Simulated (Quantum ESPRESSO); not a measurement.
**How BaLiF3 (Pm-3m) screens a charge (Quantum ESPRESSO)**

Aim: the relaxed cell of BaLiF3 (Pm-3m) and its electronic and static dielectric tensors, which screen a charged defect from its periodic copies.

Calculated with Quantum ESPRESSO 7.5; Quantum ESPRESSO plane-wave DFT, PBEsol, GBRV 1.5 PBEsol potentials.

## (1) Set-up

The structure is cubic, space group Pm-3m (No. 221). Conventional cell: a = 3.989 Å, b = 3.989 Å, c = 3.989 Å, α = 90.00°, β = 90.00°, γ = 90.00°. Nearest to Ba lie 12 F at 2.82 Å. Li has 6 F at 1.99 Å nearest. Nearest to F lie 2 Li at 1.99 Å and 4 Ba at 2.82 Å. Farther neighbours and most contacts between anions are not listed.

## (2) Relaxing cell and atoms

Linear response needs a structure at rest, so cell and atoms are relaxed first, and a last SCF run takes the basis of the final cell.

Input file pw.in:

```
&CONTROL
  calculation = 'vc-relax'
  prefix = 'pwscf'
  outdir = './tmp'
  pseudo_dir = './pseudo'
  tprnfor = .true.
  tstress = .true.
  disk_io = 'low'
  nstep = 70
  forc_conv_thr = 0.00019
  etot_conv_thr = 0.0001
/
&SYSTEM
  ibrav = 0
  nat = 5
  ntyp = 3
  ecutwfc = 40
  ecutrho = 324
  nbnd = 21
  occupations = 'fixed'
/
&ELECTRONS
  conv_thr = 5d-09
  electron_maxstep = 100
  mixing_beta = 0.5
/
&IONS
  ion_dynamics = 'bfgs'
/
&CELL
  press_conv_thr = 0.3
/
ATOMIC_SPECIES
Ba   137.3270 ba_pbesol_v1.uspp.F.UPF
Li     6.9400 li_pbesol_v1.4.uspp.F.UPF
F     18.9984 f_pbesol_v1.4.uspp.F.UPF
CELL_PARAMETERS angstrom
   3.9885816000    0.0000000000    0.0000000000
   0.0000000000    3.9885816000    0.0000000000
   0.0000000000    0.0000000000    3.9885816000
ATOMIC_POSITIONS crystal
Ba     0.0000000000    0.0000000000    0.0000000000
Li     0.5000000000    0.5000000000    0.5000000000
F      0.0000000000    0.5000000000    0.5000000000
F      0.5000000000    0.5000000000    0.0000000000
F      0.5000000000    0.0000000000    0.5000000000
K_POINTS automatic
7 7 7 0 0 0
```

Run with:

```
> OMP_NUM_THREADS=1 mpirun -n 4 pw.x -nk 4 -in pw.in > pw.out
```

What it wrote:

```text
[shortened: banners, details of potentials and solvers, and blank lines are left out]
     Message from routine setup:
     using ibrav=0 with symmetry is DISCOURAGED, use correct ibrav instead
     K-points division:     npool     =       4
     G-vector sticks info
     bravais-lattice index     =            0
     lattice parameter (alat)  =       7.5373  a.u.
     unit-cell volume          =     428.2053 (a.u.)^3
     number of atoms/cell      =            5
     number of atomic types    =            3
     number of electrons       =        34.00
     number of Kohn-Sham states=           21
     kinetic-energy cutoff     =      40.0000  Ry
     charge density cutoff     =     324.0000  Ry
     scf convergence threshold =      5.0E-09
     mixing beta               =       0.5000
     number of iterations used =            8  plain     mixing
     energy convergence thresh.=      1.0E-04
     force convergence thresh. =      1.9E-04
     press convergence thresh. =      3.0E-01
     Exchange-correlation= SLA  PW   PSX  PSC
                           (   1   4  10   8   0   0   0)
     nstep                     =           70
     crystal axes: (cart. coord. in units of alat)
               a(1) = (   1.000000   0.000000   0.000000 )
               a(2) = (   0.000000   1.000000   0.000000 )
               a(3) = (   0.000000   0.000000   1.000000 )
     PseudoPot. # 1 for Ba read from file:
     ba_pbesol_v1.uspp.F.UPF
     Pseudo is Ultrasoft + core correction, Zval = 10.0
[...]
PseudoPot. # 2 for Li read from file:
     li_pbesol_v1.4.uspp.F.UPF
     Pseudo is Ultrasoft, Zval =  3.0
     PseudoPot. # 3 for F  read from file:
     f_pbesol_v1.4.uspp.F.UPF
     Pseudo is Ultrasoft, Zval =  7.0
     atomic species   valence    mass     pseudopotential
     Ba               10.00   137.32700     Ba( 1.00)
     Li                3.00     6.94000     Li( 1.00)
     F                 7.00    18.99840     F ( 1.00)
     48 Sym. Ops., with inversion, found
     site n.     atom                  positions (alat units)
         1        Ba     tau(   1) = (   0.0000000   0.0000000   0.0000000  )
         2        Li     tau(   2) = (   0.5000000   0.5000000   0.5000000  )
[...]
number of k points=    20
                       cart. coord. in units 2pi/alat
        k(    1) = (   0.0000000   0.0000000   0.0000000), wk =   0.0058309
        k(    2) = (   0.0000000   0.0000000   0.1428571), wk =   0.0349854
[...]
Dense  grid:    42211 G-vectors     FFT dimensions: (  45,  45,  45)
     Smooth grid:    14771 G-vectors     FFT dimensions: (  32,  32,  32)
     starting charge      33.5354, renormalised to      34.0000
     Self-consistent Calculation
     iteration #  1     ecut=    40.00 Ry     beta= 0.50
     total energy              =    -230.83065044 Ry
     estimated scf accuracy    <       0.22461085 Ry
     iteration #  2     ecut=    40.00 Ry     beta= 0.50
[...]
total energy              =    -230.89796712 Ry
     estimated scf accuracy    <       0.00000059 Ry
     iteration #  8     ecut=    40.00 Ry     beta= 0.50
[...]
k = 0.0000 0.0000 0.0000 (  1839 PWs)   bands (ev):
   -35.2533 -18.6556 -14.6807 -14.3094 -14.3094  -3.6369  -3.6369  -3.6369
     2.9358   2.9358   2.9358   3.9862   3.9862   3.9862   4.8235   4.8235
[...]
k = 0.0000 0.0000 0.1429 (  1823 PWs)   bands (ev):
   -35.2530 -18.6271 -14.6998 -14.3474 -14.3066  -3.6295  -3.6007  -3.6007
     2.9032   2.9032   2.9756   3.8887   3.9420   3.9420   4.6361   4.7612
[...]
[... the bands of further k-points are left out ...]
     highest occupied, lowest unoccupied level (ev):     4.8235   11.3944
!    total energy              =    -230.89796724 Ry
     estimated scf accuracy    <          1.6E-09 Ry
[...]
convergence has been achieved in   8 iterations
     Forces acting on atoms (cartesian axes, Ry/au):
     atom    1 type  1   force =     0.00000000    0.00000000    0.00000000
     atom    2 type  2   force =     0.00000000    0.00000000    0.00000000
[...]
Total force =     0.000000     Total SCF correction =     0.000000
          total   stress  (Ry/bohr**3)                   (kbar)     P=      -14.76
  -0.00010032   0.00000000   0.00000000          -14.76        0.00        0.00
   0.00000000  -0.00010032   0.00000000            0.00      -14.76        0.00
[...]
number of scf cycles    =   1
     number of bfgs steps    =   0
     enthalpy           new  =    -230.8979672433 Ry
     new trust radius        =       0.0103800760 bohr
[...]
new unit-cell volume =    424.99144 a.u.^3 (    62.97723 Ang^3 )
[...]
CELL_PARAMETERS (angstrom)
   3.978577846   0.000000000   0.000000000
   0.000000000   3.978577846   0.000000000
[...]
ATOMIC_POSITIONS (crystal)
Ba               0.0000000000        0.0000000000        0.0000000000
Li               0.5000000000        0.5000000000        0.5000000000
[...]
Self-consistent Calculation
[...]
k = 0.0000 0.0000 0.0000 (  1839 PWs)   bands (ev):
[...]
k = 0.0000 0.0000 0.1437 (  1823 PWs)   bands (ev):
[...]
[... the bands of further k-points are left out ...]
     highest occupied, lowest unoccupied level (ev):     5.0282   11.6247
!    total energy              =    -230.89835837 Ry
[...]
convergence has been achieved in   6 iterations
     Forces acting on atoms (cartesian axes, Ry/au):
[...]
Total force =     0.000000     Total SCF correction =     0.000000
          total   stress  (Ry/bohr**3)                   (kbar)     P=       -0.01
[...]
number of scf cycles    =   3
     number of bfgs steps    =   2
     enthalpy           old  =    -230.8982234053 Ry
     enthalpy           new  =    -230.8983583733 Ry
     CASE: enthalpy          _new < enthalpy          _old
[...]
new trust radius        =       0.0000057819 bohr
[...]
new unit-cell volume =    420.48515 a.u.^3 (    62.30947 Ang^3 )
[...]
CELL_PARAMETERS (angstrom)
[...]
ATOMIC_POSITIONS (crystal)
[...]
Self-consistent Calculation
[...]
c_bands:  1 eigenvalues not converged
[...]
End of self-consistent calculation
          k = 0.0000 0.0000 0.0000 (  1791 PWs)   bands (ev):
   -35.0163 -18.4092 -14.5026 -14.1381 -14.1381  -3.3843  -3.3843  -3.3843
     3.1025   3.1025   3.1025   4.1563   4.1563   4.1563   5.0281   5.0281
[...]
k = 0.0000 0.0000 0.1437 (  1803 PWs)   bands (ev):
   -35.0159 -18.3775 -14.5257 -14.1779 -14.1351  -3.3730  -3.3451  -3.3451
     3.0657   3.0657   3.1416   4.0552   4.1111   4.1111   4.8355   4.9633
[...]
[... the bands of further k-points are left out ...]
     highest occupied, lowest unoccupied level (ev):     5.0281   11.6247
!    total energy              =    -230.89817018 Ry
[...]
The total energy is the sum of the following terms:
     one-electron contribution =     -64.10500462 Ry
     hartree contribution      =      52.62829812 Ry
     xc contribution           =     -58.91538812 Ry
     ewald contribution        =    -160.50607556 Ry
     convergence has been achieved in  10 iterations
     Forces acting on atoms (cartesian axes, Ry/au):
     atom    1 type  1   force =     0.00000000    0.00000000    0.00000000
     atom    2 type  2   force =     0.00000000    0.00000000    0.00000000
[...]
Total force =     0.000000     Total SCF correction =     0.000000
          total   stress  (Ry/bohr**3)                   (kbar)     P=       -0.81
  -0.00000548   0.00000000   0.00000000           -0.81        0.00        0.00
   0.00000000  -0.00000548   0.00000000            0.00       -0.81        0.00
[...]
JOB DONE.
```

It took 21 s on 4 MPI ranks of Arm Neoverse V1, shared host; peak memory 0.58 GiB.

The volume goes from 63.45 to 62.31 Å³, a change of -1.8 %.

## (3) Response to a field and to displacements

After an SCF run on the relaxed cell, ph.x solves the response to a uniform field (electronic tensor, Born charges) and to each displacement at the zone centre; dynmat.x imposes the sum rule and adds the polar modes' share, which gives the static tensor.

Input file pw.in:

```
&CONTROL
  calculation = 'scf'
  prefix = 'pwscf'
  outdir = './tmp'
  pseudo_dir = './pseudo'
  tprnfor = .true.
  disk_io = 'low'
/
&SYSTEM
  ibrav = 0
  nat = 5
  ntyp = 3
  ecutwfc = 40
  ecutrho = 324
  nbnd = 21
  occupations = 'fixed'
/
&ELECTRONS
  conv_thr = 5d-09
  electron_maxstep = 100
  mixing_beta = 0.5
/
ATOMIC_SPECIES
Ba   137.3270 ba_pbesol_v1.uspp.F.UPF
Li     6.9400 li_pbesol_v1.4.uspp.F.UPF
F     18.9984 f_pbesol_v1.4.uspp.F.UPF
CELL_PARAMETERS angstrom
   3.9644658929    0.0000000000    0.0000000000
   0.0000000000    3.9644658929    0.0000000000
   0.0000000000    0.0000000000    3.9644658929
ATOMIC_POSITIONS crystal
Ba     0.0000000000    0.0000000000    0.0000000000
Li     0.5000000000    0.5000000000    0.5000000000
F      0.0000000000    0.5000000000    0.5000000000
F      0.5000000000    0.5000000000    0.0000000000
F      0.5000000000    0.0000000000    0.5000000000
K_POINTS automatic
6 6 6 0 0 0
```

Input file ph.in:

```
dielectric tensors
&INPUTPH
  prefix = 'pwscf'
  outdir = './tmp'
  tr2_ph = 1d-15
  epsil = .true.
  trans = .true.
  fildyn = 'dyn'
  alpha_mix(1) = 0.5
/
0.0 0.0 0.0
```

Input file dynmat.in:

```
&INPUT
  fildyn = 'dyn'
  asr = 'crystal'
  lperm = .true.
/
```

Run with:

```
> OMP_NUM_THREADS=1 mpirun -n 4 pw.x -nk 4 -in pw.in > pw.out
> OMP_NUM_THREADS=1 mpirun -n 4 ph.x -nk 4 -in ph.in > ph.out
> OMP_NUM_THREADS=1 dynmat.x -in dynmat.in > dynmat.out
```

What it wrote:

```text
[shortened: banners, details of potentials and solvers, and blank lines are left out]
[banner, memory and clock lines left out]
     ./tmp/pwscf.save/
     IMPORTANT: XC functional enforced from input :
     Exchange-correlation= PBESOL
                           (   1   4  10   8   0   0   0)
     Any further DFT definition will be discarded
     Please, verify this is what you really want
     G-vector sticks info
     Number and degeneracy of irreps per q-point
       N         xq(1)         xq(2)         xq(3)   N irreps
       1   0.000000000   0.000000000   0.000000000       5
        3   3   3   3   3
     Calculation of q =    0.0000000   0.0000000   0.0000000
     dielectric tensors
     bravais-lattice index     =            0
     lattice parameter (alat)  =       7.4918  a.u.
     unit-cell volume          =     420.4851 (a.u.)^3
     number of atoms/cell      =            5
     number of atomic types    =            3
     kinetic-energy cut-off    =      40.0000  Ry
     charge density cut-off    =     324.0000  Ry
     convergence threshold     =      1.0E-15
     beta                      =       0.5000
     number of iterations used =            4
     Exchange-correlation= PBESOL
                           (   1   4  10   8   0   0   0)
     crystal axes: (cart. coord. in units of alat)
               a(1) = (  1.0000  0.0000  0.0000 )
               a(2) = (  0.0000  1.0000  0.0000 )
               a(3) = (  0.0000  0.0000  1.0000 )
     Atoms inside the unit cell:
     site n.  atom      mass           positions (alat units)
        1  Ba    137.3270   tau(    1) = (    0.00000    0.00000    0.00000  )
        2  Li      6.9400   tau(    2) = (    0.50000    0.50000    0.50000  )
        3  F      18.9984   tau(    3) = (    0.00000    0.50000    0.50000  )
        4  F      18.9984   tau(    4) = (    0.50000    0.50000    0.00000  )
        5  F      18.9984   tau(    5) = (    0.50000    0.00000    0.50000  )
     Computing dynamical matrix for
                    q = (   0.0000000   0.0000000   0.0000000 )
     49 Sym.Ops. (with q -> -q+G )
     G cutoff =  460.6302  (  41395 G-vectors)     FFT grid: ( 45, 45, 45)
     G cutoff =  227.4717  (  14363 G-vectors)  smooth grid: ( 32, 32, 32)
     number of k points=    20
                       cart. coord. in units 2pi/alat
        k(    1) = (   0.0000000   0.0000000   0.0000000), wk =   0.0092593
[... left out ...]
     PseudoPot. # 1 for Ba read from file:
     ba_pbesol_v1.uspp.F.UPF
     Pseudo is Ultrasoft + core correction, Zval = 10.0
[...]
PseudoPot. # 2 for Li read from file:
     li_pbesol_v1.4.uspp.F.UPF
     Pseudo is Ultrasoft, Zval =  3.0
     PseudoPot. # 3 for F  read from file:
     f_pbesol_v1.4.uspp.F.UPF
     Pseudo is Ultrasoft, Zval =  7.0
     Mode symmetry, O_h (m-3m)  point group:
     Electric field:
     Dielectric constant
     Born effective charges as d Force / d E
     Atomic displacements:
     There are    5 irreducible representations
     Representation     1      3 modes -  To be done
     Representation     2      3 modes -  To be done
     Representation     3      3 modes -  To be done
[... left out ...]
           atom    3  F     Mean Z*:       -1.26916
      Ex  (       -1.02627        0.00000        0.00000 )
      Ey  (        0.00000       -1.39060        0.00000 )
      Ez  (        0.00000        0.00000       -1.39060 )
           atom    4  F     Mean Z*:       -1.26916
      Ex  (       -1.39060        0.00000        0.00000 )
      Ey  (        0.00000       -1.39060        0.00000 )
      Ez  (        0.00000        0.00000       -1.02627 )
           atom    5  F     Mean Z*:       -1.26916
      Ex  (       -1.39060        0.00000        0.00000 )
      Ey  (        0.00000       -1.02627        0.00000 )
      Ez  (        0.00000        0.00000       -1.39060 )
          Effective charges Sum: Mean:        0.01238
              0.01238        0.00000        0.00000
[... left out ...]
          Effective charges (d Force / dE) in cartesian axis with asr applied:
           atom    1  Ba    Mean Z*:        2.77116
      E*x (        2.77116        0.00000        0.00000 )
      E*y (        0.00000        2.77116        0.00000 )
      E*z (        0.00000        0.00000        2.77116 )
           atom    2  Li    Mean Z*:        1.04374
      E*x (        1.04374        0.00000        0.00000 )
      E*y (        0.00000        1.04374        0.00000 )
      E*z (        0.00000        0.00000        1.04374 )
           atom    3  F     Mean Z*:       -1.27163
      E*x (       -1.02875        0.00000        0.00000 )
      E*y (        0.00000       -1.39307        0.00000 )
      E*z (        0.00000        0.00000       -1.39307 )
           atom    4  F     Mean Z*:       -1.27163
      E*x (       -1.39307        0.00000        0.00000 )
      E*y (        0.00000       -1.39307        0.00000 )
      E*z (        0.00000        0.00000       -1.02875 )
           atom    5  F     Mean Z*:       -1.27163
      E*x (       -1.39307        0.00000        0.00000 )
      E*y (        0.00000       -1.02875        0.00000 )
      E*z (        0.00000        0.00000       -1.39307 )
     Representation #   1 modes #   1   2   3
     Self-consistent Calculation
[... left out ...]
     Self-consistent Calculation
[... left out ...]
          Dielectric constant in cartesian axis
          (       2.676867615       0.000000000       0.000000000 )
          (       0.000000000       2.676867615       0.000000000 )
          (       0.000000000       0.000000000       2.676867615 )
[... left out ...]
     freq (    1) =       0.263244 [THz] =       8.780887 [cm-1]
     freq (    2) =       0.263244 [THz] =       8.780887 [cm-1]
     freq (    3) =       0.263244 [THz] =       8.780887 [cm-1]
     freq (    4) =       3.985693 [THz] =     132.948418 [cm-1]
     freq (    5) =       3.985693 [THz] =     132.948418 [cm-1]
     freq (    6) =       3.985693 [THz] =     132.948418 [cm-1]
     freq (    7) =       5.567709 [THz] =     185.718780 [cm-1]
     freq (    8) =       5.567709 [THz] =     185.718780 [cm-1]
     freq (    9) =       5.567709 [THz] =     185.718780 [cm-1]
     freq (   10) =       9.602170 [THz] =     320.293906 [cm-1]
     freq (   11) =       9.602170 [THz] =     320.293906 [cm-1]
     freq (   12) =       9.602170 [THz] =     320.293906 [cm-1]
     freq (   13) =      11.549747 [THz] =     385.258086 [cm-1]
     freq (   14) =      11.549747 [THz] =     385.258086 [cm-1]
     freq (   15) =      11.549747 [THz] =     385.258086 [cm-1]
[... left out ...]
     freq (   1-   3) =          8.8  [cm-1]   --> T_1u G_15  G_4- I
     freq (   4-   6) =        132.9  [cm-1]   --> T_1u G_15  G_4- I
     freq (   7-   9) =        185.7  [cm-1]   --> T_2u G_25  G_5-
     freq (  10-  12) =        320.3  [cm-1]   --> T_1u G_15  G_4- I
     freq (  13-  15) =        385.3  [cm-1]   --> T_1u G_15  G_4- I
```

The job ended after 2.9 min (4 MPI ranks; peak memory 0.44 GiB; 12 min of CPU time).

dynmat.x ends with

```
# mode   [cm-1]    [THz]      IR
    1     -0.00   -0.0000    0.0000
    2     -0.00   -0.0000    0.0000
    3      0.00    0.0000    0.0000
    4    132.52    3.9728    5.3137
    5    132.52    3.9728    5.3137
    6    132.52    3.9728    5.3137
    7    185.72    5.5677    0.0000
    8    185.72    5.5677    0.0000
    9    185.72    5.5677    0.0000
   10    320.25    9.6007    0.5258
   11    320.25    9.6007    0.5258
   12    320.25    9.6007    0.5258
   13    384.04   11.5132    5.0707
   14    384.04   11.5132    5.0707
   15    384.04   11.5132    5.0707

Electronic dielectric permittivity tensor (relative, adimensional)
         2.676868    0.000000    0.000000
         0.000000    2.676868    0.000000
         0.000000    0.000000    2.676868

 ... with zone-center polar mode contributions
        14.386421   -0.000000   -0.000000
        -0.000000   14.386421   -0.000000
        -0.000000   -0.000000   14.386421
```

Electronic dielectric tensor:

```
2.68 0.00 0.00
0.00 2.68 0.00
0.00 0.00 2.68
```

Static dielectric tensor:

```
14.39  0.00  0.00
 0.00 14.39  0.00
 0.00  0.00 14.39
```

Optical modes at the zone centre without the long-range field (cm⁻¹): 133, 133, 133, 186, 186, 186, 320, 320, 320, 384, 384, 384.

## (4) Outcome

```
electronic dielectric constant, mean              : 2.68
static dielectric constant, mean                  : 14.39
lowest optical mode                               : 133 cm⁻¹
highest optical mode without the long-range field : 384 cm⁻¹
```

The electrons alone screen by 2.68 on average and the ions raise this to 14.39, so the ions give 81 % of the static constant. All optical modes are real, so the cell is stable against zone-centre distortions; other wavevectors weren't tested. A semilocal functional tends to give too large an electronic constant, the mesh wasn't converged for it, and all is harmonic and at 0 K.

[Logs are printed without paths, hosts, clocks, repeated set-up lines and the standing remarks that a program may print on its own settings, such as how far it seeks lower states.]

[Hosts, paths, dates, database ids (printed as entryN), source tags and the programs' standing remarks are cut or masked in the printed files.]
